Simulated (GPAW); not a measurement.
# A resonance of the Al K edge of AlP (F-43m) against bond length

The cell was scaled uniformly, with the atoms at fixed fractional places, and the Al K spectrum of atom 2 (4 P at 2.36 Å (tetrahedral, site symmetry -43m) at V × 1) was computed each time (GPAW, LDA, full core hole (charged cell), 8-atom cell with 5.5 Å between holes, 5×5×5 k points, dipole transitions, Gaussian full width 0.9 eV up to 4 eV, rising linearly to 3.5 eV at 25 eV). One of the maxima over 12 eV that can be followed through the series is drawn at random; its energy counts from each run's own zero, the lowest empty level, and is refined by a parabola through three grid points.

| volume | nearest distance R (Å) | maximum (eV) |
| --- | --- | --- |
| V × 0.94 | 2.312 | 13.43 |
| V × 0.97 | 2.337 | ? |
| V × 1 | 2.360 | 12.59 |
| V × 1.03 | 2.384 | 12.26 |
| V × 1.06 | 2.407 | 11.96 |

The database entry behind the starting cell differs from later determinations by our own check (0.1 to 0.3 % short, probably kX units), so it need not match the best structure at ambient conditions.

A scattering resonance should follow E = a + b/R². Fit this to the given rows and predict the maximum at V × 0.97.

With x = 1/R²: 0.18708, 0.17955, 0.17595 and 0.17260 Å⁻², mean 0.17880; the mean of E is 12.560 eV. Σ(x − x̄)(E − Ē) = 0.0118 and Σ(x − x̄)² = 0.0001157, so b = 102.0 eV Å² and a = 12.560 − 102.0 × 0.17880 = -5.68 eV. The line passes the given rows within 0.05 eV. At R = 2.337 Å, x = 0.18310 and E = 13.00 eV. The run gives 12.96 eV: the interpolation misses by +0.04 eV, against a total move of 1.47 eV over the series. The offset a shouldn't be read as the rule's energy origin: the zero itself moves with volume. Over so small a range of R any smooth trend fits this form. The holes are only 5.5 Å apart, so the shape is probably not converged with cell size; no larger cell was run here. The mesh is coarse (0.23 Å⁻¹ between points), so small maxima may be mesh ripples.

Measured cost of this study's runs, whether or not they are used above (GPAW, LDA, AlP, cutoff 430 eV), all on 4 MPI ranks of Arm Neoverse V1, shared host:

| run | atoms | k-mesh | spectrum's k-mesh | empty bands | core hole | wall time |
| --- | --- | --- | --- | --- | --- | --- |
| SCF | 2 | 8×8×8 | – | – | – | 3.5 s |
| core-level spectrum | 8 | 3×3×3 | 5×5×5 | 99 | FCH | 23 s |
| core-level spectrum | 8 | 3×3×3 | 5×5×5 | 94 | FCH | 22 s |
| core-level spectrum | 8 | 3×3×3 | 5×5×5 | 96 | FCH | 22 s |
| core-level spectrum | 8 | 3×3×3 | 5×5×5 | 102 | FCH | 23 s |
| core-level spectrum | 8 | 3×3×3 | 5×5×5 | 105 | FCH | 25 s |

[Hosts, paths, dates, database ids (printed as entryN), source tags and the programs' standing remarks are cut or masked in the printed files.]

[Lists of maxima count a maximum above −3 eV only where it reaches 4 % of the highest in the window and stands out from its surroundings by 2 % of it (1.5 % where it reaches 55 %); shoulders and weaker maxima are passed over, and of the rest the first, up to two pre-edge ones and the few strongest are named.]
